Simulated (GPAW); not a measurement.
# AgB2: convergence and level of theory in optics

Aim: to see which settings the spectrum of AgB2 depends on, and what each costs.

Program: GPAW 26.7.0. Level of theory: DFT, PBE, plane-wave PAW (GPAW data sets), scalar-relativistic, RPA, optical limit. Results are calculated unless marked as measured.

Most raw output is cut from this account.

## 1. Starting point

The structure is hexagonal, space group P6/mmm (No. 191). The conventional cell has a = 3.000 Å, b = 3.000 Å, c = 3.240 Å, α = 90.00°, β = 90.00°, γ = 120.00°. Ag has 12 B at 2.37 Å nearest. Nearest to B lie 3 B at 1.73 Å and 6 Ag at 2.37 Å. Farther neighbours are not listed.

## 2. Ground state

The self-consistent density comes first; it also tells whether there is a gap, which decides the occupations and the need for a Drude term.

This step: DFT, PBE, plane-wave PAW (GPAW data sets), scalar-relativistic, ground state (GPAW 26.7.0).

gs.py reads:

```python
from ase import Atoms
from ase.dft.bandgap import bandgap
from gpaw import GPAW, PW, FermiDirac

atoms = Atoms(['Ag', 'B', 'B'],
              cell=[[3.000000000027, 0.000000000000, 0.000000000000],
                    [-1.500000000014, 2.598076211377, 0.000000000000],
                    [0.000000000000, 0.000000000000, 3.240000000000]],
              scaled_positions=[[0.000000000000, 0.000000000000, 0.000000000000],
                                [0.666666666667, 0.333333333333, 0.500000000000],
                                [0.333333333333, 0.666666666667, 0.500000000000]],
              pbc=[True, True, True])
atoms.calc = GPAW(mode=PW(500), xc='PBE', kpts={'size': (9, 9, 7), 'gamma': True},
                  occupations=FermiDirac(0.05), maxiter=150, txt='gs.txt')
print('energy (eV)', atoms.get_potential_energy())
print('Fermi level (eV)', atoms.calc.get_fermi_level())
print('valence electrons', atoms.calc.get_number_of_electrons())
print('gap (eV)', bandgap(atoms.calc, output=None)[0])
print('direct gap (eV)', bandgap(atoms.calc, direct=True, output=None)[0])
atoms.calc.write('gs.gpw')
```

The run is started by

```bash
OMP_NUM_THREADS=1 python gs.py
```

Run time: 11 s. Hardware: 1 thread of Arm Neoverse V1, shared host; peak memory 0.14 GiB.

Numbers from this step:

- energy: -13.34 eV
- Fermi energy: 12.05 eV
- electrons: 23

There are states at the Fermi level within the smearing, so the occupations stay smeared and the carriers get a Drude term.

## 3. Bands for the response

At the fixed density, many empty bands are solved on the mesh of the response, since the spectrum sums over them.

This step: DFT, PBE, plane-wave PAW (GPAW data sets), scalar-relativistic, bands at fixed density (GPAW 26.7.0).

nscf.py reads:

```python
from ase.dft.bandgap import bandgap
from gpaw import GPAW, FermiDirac

calc = GPAW('gs.gpw').fixed_density(kpts={'size': (18, 18, 18), 'gamma': True}, nbands=33, convergence={'bands': 27},
                                    occupations=FermiDirac(0.05), txt='nscf.txt')
print('gap (eV)', bandgap(calc, output=None)[0])
print('direct gap (eV)', bandgap(calc, direct=True, output=None)[0])
print('top band over the Fermi level (eV)', min(calc.get_eigenvalues(kpt=k)[26] for k in range(len(calc.get_ibz_k_points()))) - calc.get_fermi_level())
calc.write('full.gpw', mode='all')
```

The run is started by

```bash
OMP_NUM_THREADS=1 python nscf.py
```

Elapsed: 1.8 min, on 1 thread; peak memory 0.33 GiB.

## 4. Dielectric function, RPA

Local fields let the induced charge screen the field inside the cell, which as a rule lowers ε, most along directions where the density is uneven.

This step: DFT, PBE, plane-wave PAW (GPAW data sets), scalar-relativistic, RPA, optical limit (GPAW 26.7.0).

df.py reads:

```python
from gpaw.response.df import DielectricFunction

df = DielectricFunction('full.gpw', frequencies={'type': 'nonlinear', 'domega0': 0.03, 'omega2': 8},
                        ecut=50,
                        eta=0.2,
                        nbands=27,
                        rate=0.03,
                        txt='df.txt')
for direction in ['x', 'z']:
    df.get_dielectric_function(xc='RPA', direction=direction, filename=f'df_{direction}.csv')
```

The run is started by

```bash
OMP_NUM_THREADS=1 python df.py
```

It took 25 s on 1 thread; peak memory 0.25 GiB.

The Im ε has structure finer than the step of the table below, so its rows give means over 1 eV, whole bins alone (the curve runs from 0.305 to 25.0 eV). Peaks (eV: height): E ∥ x 1.4: 11.6, 7.2: 10.4; E ∥ z 3.6: 5.05, 7.2: 8.08.

Sum at mesh points, not converged in k. Im ε against photon energy; means over each step:

| photon energy (eV) | E ∥ x | E ∥ z |
| --- | --- | --- |
| 1 | 13.2 | 11.8 |
| 2 | 6.41 | 4.19 |
| 3 | 2.65 | 4.60 |
| 4 | 2.70 | 4.46 |
| 5 | 3.00 | 4.30 |
| 6 | 5.36 | 6.21 |
| 7 | 9.39 | 7.25 |
| 8 | 9.03 | 6.74 |
| 9 | 6.90 | 5.48 |
| 10 | 5.69 | 4.11 |
| 11 | 4.61 | 3.38 |
| 12 | 3.79 | 3.29 |
| 13 | 3.91 | 3.01 |
| 14 | 2.92 | 2.66 |
| 15 | 1.98 | 2.07 |
| 16 | 1.71 | 1.81 |
| 17 | 1.44 | 1.28 |
| 18 | 1.09 | 0.924 |
| 19 | 0.847 | 0.781 |
| 20 | 0.676 | 0.791 |
| 21 | 0.519 | 0.649 |
| 22 | 0.493 | 0.646 |
| 23 | 0.426 | 0.635 |
| 24 | 0.397 | 0.573 |

## 5. Carrier damping, 0.4 eV

The Drude term's damping is changed.

df.py, as its differences from that of step 4:

```diff
@@ -6,5 +6,5 @@
                         nbands=27,
-                        rate=0.03,
+                        rate=0.4,
                         txt='df.txt')
-for direction in ['x', 'z']:
+for direction in ['x']:
     df.get_dielectric_function(xc='RPA', direction=direction, filename=f'df_{direction}.csv')
```

The run is started by

```bash
OMP_NUM_THREADS=1 python df.py
```

It took 25 s on 1 thread; peak memory 0.25 GiB.

The runs together. Table of Im ε by photon energy; read off at these points:

| photon energy (eV) | base run | carrier damping, 0.4 eV |
| --- | --- | --- |
| 0.50 | 34.2 | - |
| 1.00 | 9.54 | - |
| 1.38 | 11.6 | 25.5 |
| 1.50 | 10.7 | 21.9 |
| 2.00 | 6.22 | 11.2 |
| 2.50 | 3.35 | 6.00 |
| 3.00 | 2.49 | 4.04 |
| 3.50 | 2.71 | 3.70 |
| 4.00 | 2.72 | 3.39 |
| 4.50 | 2.58 | 3.06 |
| 5.00 | 3.05 | 3.39 |
| 5.50 | 3.68 | 3.94 |
| 6.00 | 5.28 | 5.48 |
| 6.50 | 7.34 | 7.49 |
| 7.00 | 9.77 | 9.90 |
| 7.21 | 10.4 | 10.6 |
| 7.50 | 10.1 | 10.2 |
| 8.00 | 9.00 | 9.08 |
| 8.50 | 8.08 | 8.15 |
| 9.00 | 6.72 | 6.78 |
| 9.50 | 6.25 | 6.30 |
| 10.00 | 5.67 | 5.71 |
| 10.50 | 5.12 | 5.16 |
| 11.00 | 4.64 | 4.67 |
| 11.50 | 4.06 | 4.09 |
| 12.00 | 3.82 | 3.84 |
| 12.50 | 3.61 | 3.63 |
| 13.00 | 4.16 | 4.18 |
| 13.50 | 3.50 | 3.52 |
| 14.00 | 2.90 | 2.92 |
| 14.50 | 2.40 | 2.41 |
| 15.00 | 1.92 | 1.93 |
| 15.50 | 1.81 | 1.82 |
| 16.00 | 1.69 | 1.70 |
| 16.50 | 1.62 | 1.63 |
| 17.00 | 1.44 | 1.45 |
| 17.50 | 1.22 | 1.23 |
| 18.00 | 1.11 | 1.12 |
| 18.50 | 0.941 | 0.948 |
| 19.00 | 0.837 | 0.843 |
| 19.50 | 0.800 | 0.806 |
| 20.00 | 0.679 | 0.684 |
| 20.50 | 0.553 | 0.559 |
| 21.00 | 0.505 | 0.509 |
| 21.50 | 0.515 | 0.520 |
| 22.00 | 0.496 | 0.500 |
| 22.50 | 0.460 | 0.464 |
| 23.00 | 0.425 | 0.429 |
| 23.50 | 0.402 | 0.405 |
| 24.00 | 0.393 | 0.396 |
| 24.50 | 0.388 | 0.391 |

The most distinct maxima of the Im ε (base run) lie at 1.38 and 7.21 eV, the highest at 1.38 eV. 

## 6. ALDA kernel

ALDA on top of RPA lets exchange and correlation respond too.

This step: DFT, PBE, plane-wave PAW (GPAW data sets), scalar-relativistic, linear-response TDDFT with the ALDA kernel, optical limit (GPAW 26.7.0).

df.py reads:

```python
from gpaw.response.df import DielectricFunction

df = DielectricFunction('full.gpw', frequencies={'type': 'nonlinear', 'domega0': 0.03, 'omega2': 8},
                        ecut=50,
                        eta=0.2,
                        nbands=27,
                        rate=0.03,
                        txt='df.txt')
for direction in ['x']:
    df.get_dielectric_function(xc='ALDA', direction=direction, filename=f'df_{direction}.csv')
```

The run is started by

```bash
OMP_NUM_THREADS=1 python df.py
```

Elapsed: 27 s, on 1 thread; peak memory 0.39 GiB.

The runs together. Table of Im ε by photon energy; read off at these points:

| photon energy (eV) | base run | ALDA kernel |
| --- | --- | --- |
| 0.50 | 34.2 | 34.3 |
| 1.00 | 9.54 | 9.55 |
| 1.38 | 11.6 | 11.6 |
| 1.50 | 10.7 | 10.7 |
| 2.00 | 6.22 | 6.22 |
| 2.50 | 3.35 | 3.35 |
| 3.00 | 2.49 | 2.49 |
| 3.50 | 2.71 | 2.71 |
| 4.00 | 2.72 | 2.72 |
| 4.50 | 2.58 | 2.59 |
| 5.00 | 3.05 | 3.05 |
| 5.50 | 3.68 | 3.68 |
| 6.00 | 5.28 | 5.28 |
| 6.50 | 7.34 | 7.36 |
| 7.00 | 9.77 | 9.83 |
| 7.21 | 10.4 | 10.5 |
| 7.50 | 10.1 | 10.2 |
| 8.00 | 9.00 | 9.03 |
| 8.50 | 8.08 | 8.08 |
| 9.00 | 6.72 | 6.72 |
| 9.50 | 6.25 | 6.24 |
| 10.00 | 5.67 | 5.67 |
| 10.50 | 5.12 | 5.12 |
| 11.00 | 4.64 | 4.64 |
| 11.50 | 4.06 | 4.07 |
| 12.00 | 3.82 | 3.83 |
| 12.50 | 3.61 | 3.62 |
| 13.00 | 4.16 | 4.16 |
| 13.50 | 3.50 | 3.50 |
| 14.00 | 2.90 | 2.89 |
| 14.50 | 2.40 | 2.39 |
| 15.00 | 1.92 | 1.92 |
| 15.50 | 1.81 | 1.81 |
| 16.00 | 1.69 | 1.69 |
| 16.50 | 1.62 | 1.62 |
| 17.00 | 1.44 | 1.44 |
| 17.50 | 1.22 | 1.21 |
| 18.00 | 1.11 | 1.10 |
| 18.50 | 0.941 | 0.937 |
| 19.00 | 0.837 | 0.835 |
| 19.50 | 0.800 | 0.800 |
| 20.00 | 0.679 | 0.678 |
| 20.50 | 0.553 | 0.555 |
| 21.00 | 0.505 | 0.508 |
| 21.50 | 0.515 | 0.520 |
| 22.00 | 0.496 | 0.501 |
| 22.50 | 0.460 | 0.464 |
| 23.00 | 0.425 | 0.427 |
| 23.50 | 0.402 | 0.403 |
| 24.00 | 0.393 | 0.398 |
| 24.50 | 0.388 | 0.395 |

The most distinct maxima of the Im ε (base run) lie at 1.38 and 7.21 eV, the highest at 1.38 eV. 

## 7. Tetrahedron sum

Another way to do the sum over the zone.

This step: DFT, PBE, plane-wave PAW (GPAW data sets), scalar-relativistic, RPA, optical limit (GPAW 26.7.0).

df.py, as its differences from that of step 6:

```diff
@@ -6,2 +6,3 @@
                         nbands=27,
+                        integrationmode='tetrahedron integration',
                         rate=0.03,
@@ -9,2 +10,2 @@
 for direction in ['x']:
-    df.get_dielectric_function(xc='ALDA', direction=direction, filename=f'df_{direction}.csv')
+    df.get_dielectric_function(xc='RPA', direction=direction, filename=f'df_{direction}.csv')
```

The run is started by

```bash
OMP_NUM_THREADS=1 python df.py
```

It took 30 s on 1 thread; peak memory 0.26 GiB.

The tetrahedron sum gives smoother curves; where it departs from the point sum, at least one of the two isn't converged on this mesh.

The runs together. Table of Im ε by photon energy; read off at these points:

| photon energy (eV) | base run | tetrahedron sum |
| --- | --- | --- |
| 0.50 | 34.2 | 32.3 |
| 1.00 | 9.54 | 8.67 |
| 1.38 | 11.6 | 7.70 |
| 1.50 | 10.7 | 7.02 |
| 2.00 | 6.22 | 4.95 |
| 2.50 | 3.35 | 2.94 |
| 3.00 | 2.49 | 1.87 |
| 3.50 | 2.71 | 1.83 |
| 4.00 | 2.72 | 2.06 |
| 4.50 | 2.58 | 2.37 |
| 5.00 | 3.05 | 2.76 |
| 5.50 | 3.68 | 3.75 |
| 6.00 | 5.28 | 5.28 |
| 6.50 | 7.34 | 7.81 |
| 7.00 | 9.77 | 9.85 |
| 7.21 | 10.4 | 10.7 |
| 7.32 | 10.3 | 10.9 |
| 7.50 | 10.1 | 10.6 |
| 8.00 | 9.00 | 9.33 |
| 8.50 | 8.08 | 8.11 |
| 9.00 | 6.72 | 6.99 |
| 9.50 | 6.25 | 6.51 |
| 10.00 | 5.67 | 5.85 |
| 10.50 | 5.12 | 5.14 |
| 11.00 | 4.64 | 4.79 |
| 11.50 | 4.06 | 4.31 |
| 12.00 | 3.82 | 3.87 |
| 12.50 | 3.61 | 3.71 |
| 13.00 | 4.16 | 4.11 |
| 13.50 | 3.50 | 3.59 |
| 14.00 | 2.90 | 2.83 |
| 14.50 | 2.40 | 2.42 |
| 15.00 | 1.92 | 1.94 |
| 15.50 | 1.81 | 1.78 |
| 16.00 | 1.69 | 1.73 |
| 16.50 | 1.62 | 1.67 |
| 17.00 | 1.44 | 1.47 |
| 17.50 | 1.22 | 1.30 |
| 18.00 | 1.11 | 1.08 |
| 18.50 | 0.941 | 0.988 |
| 19.00 | 0.837 | 0.884 |
| 19.50 | 0.800 | 0.808 |
| 20.00 | 0.679 | 0.667 |
| 20.50 | 0.553 | 0.555 |
| 21.00 | 0.505 | 0.497 |
| 21.50 | 0.515 | 0.487 |
| 22.00 | 0.496 | 0.481 |
| 22.50 | 0.460 | 0.433 |
| 23.00 | 0.425 | 0.424 |
| 23.50 | 0.402 | 0.401 |
| 24.00 | 0.393 | 0.379 |
| 24.50 | 0.388 | 0.362 |

## 8. Coarser mesh, 12×12×12

A change of the response mesh tests the sum over the zone.

This step: DFT, PBE, plane-wave PAW (GPAW data sets), scalar-relativistic, bands at fixed density (GPAW 26.7.0).

nscf.py, as its differences from that of step 3:

```diff
@@ -3,3 +3,3 @@
 
-calc = GPAW('gs.gpw').fixed_density(kpts={'size': (18, 18, 18), 'gamma': True}, nbands=33, convergence={'bands': 27},
+calc = GPAW('gs.gpw').fixed_density(kpts={'size': (12, 12, 12), 'gamma': True}, nbands=33, convergence={'bands': 27},
                                     occupations=FermiDirac(0.05), txt='nscf.txt')
```

The run is started by

```bash
OMP_NUM_THREADS=1 python nscf.py
```

It took 41 s on 1 thread; peak memory 0.2 GiB.

## 9. Dielectric function on the coarser mesh, 12×12×12

This step: DFT, PBE, plane-wave PAW (GPAW data sets), scalar-relativistic, RPA, optical limit (GPAW 26.7.0).

df.py, as its differences from that of step 7:

```diff
@@ -6,3 +6,2 @@
                         nbands=27,
-                        integrationmode='tetrahedron integration',
                         rate=0.03,
```

The run is started by

```bash
OMP_NUM_THREADS=1 python df.py
```

Run time: 10 s. Hardware: 1 thread; peak memory 0.23 GiB.

The sum runs over mesh points 0.20 Å⁻¹ apart with no interpolation, so peaks are partly noise of the mesh, and the Drude plasma energy, a sum over the Fermi surface, isn't converged.

The Im ε has structure finer than the step of the table below, so its rows give means over 1 eV, whole bins alone (the curve runs from 0.305 to 25.0 eV). Peaks (eV: height): base run 1.4: 11.6, 7.2: 10.4; dielectric function on the coarser mesh, 12×12×12 1.8: 8.42, 3.5: 3.54, 7.3: 11.3, 8.3: 9.60.

The runs together. The Im ε by photon energy; means over each step:

| photon energy (eV) | base run | dielectric function on the coarser mesh, 12×12×12 |
| --- | --- | --- |
| 1 | 13.2 | 9.58 |
| 2 | 6.41 | 5.77 |
| 3 | 2.65 | 3.01 |
| 4 | 2.70 | 2.48 |
| 5 | 3.00 | 3.14 |
| 6 | 5.36 | 5.37 |
| 7 | 9.39 | 9.70 |
| 8 | 9.03 | 8.97 |
| 9 | 6.90 | 6.86 |
| 10 | 5.69 | 5.59 |
| 11 | 4.61 | 4.68 |
| 12 | 3.79 | 3.70 |
| 13 | 3.91 | 3.95 |
| 14 | 2.92 | 2.92 |
| 15 | 1.98 | 1.97 |
| 16 | 1.71 | 1.72 |
| 17 | 1.44 | 1.42 |
| 18 | 1.09 | 1.07 |
| 19 | 0.847 | 0.893 |
| 20 | 0.676 | 0.642 |
| 21 | 0.519 | 0.533 |
| 22 | 0.493 | 0.499 |
| 23 | 0.426 | 0.416 |
| 24 | 0.397 | 0.385 |

## 10. Results

**Reading.** The carriers' damping of 0.03 eV is typed, not computed; it shapes the response at the lowest energies. In this version of GPAW the matrix elements of the optical limit are incomplete, which can lower ε − 1 by up to a tenth where first-row anions or d states rule, and shift it by more in d metals. GPAW's carrier term has the form −ωp²/(ω + i·rate)², which damps like twice the rate and fails at low energy, so the curves leave the lowest energies out. In the base run the sum runs over mesh points 0.13 Å⁻¹ apart with no interpolation, so peaks are partly noise of the mesh, and the Drude plasma energy, a sum over the Fermi surface, isn't converged.

[Machine, clock and banner lines and Python warnings are left out of the logs.]

[Logs are printed without paths, hosts, clocks, repeated set-up lines and the standing remarks that a program may print on its own settings, such as how far it seeks lower states.]

[Hosts, paths, dates, database ids (printed as entryN), source tags and the programs' standing remarks are cut or masked in the printed files.]
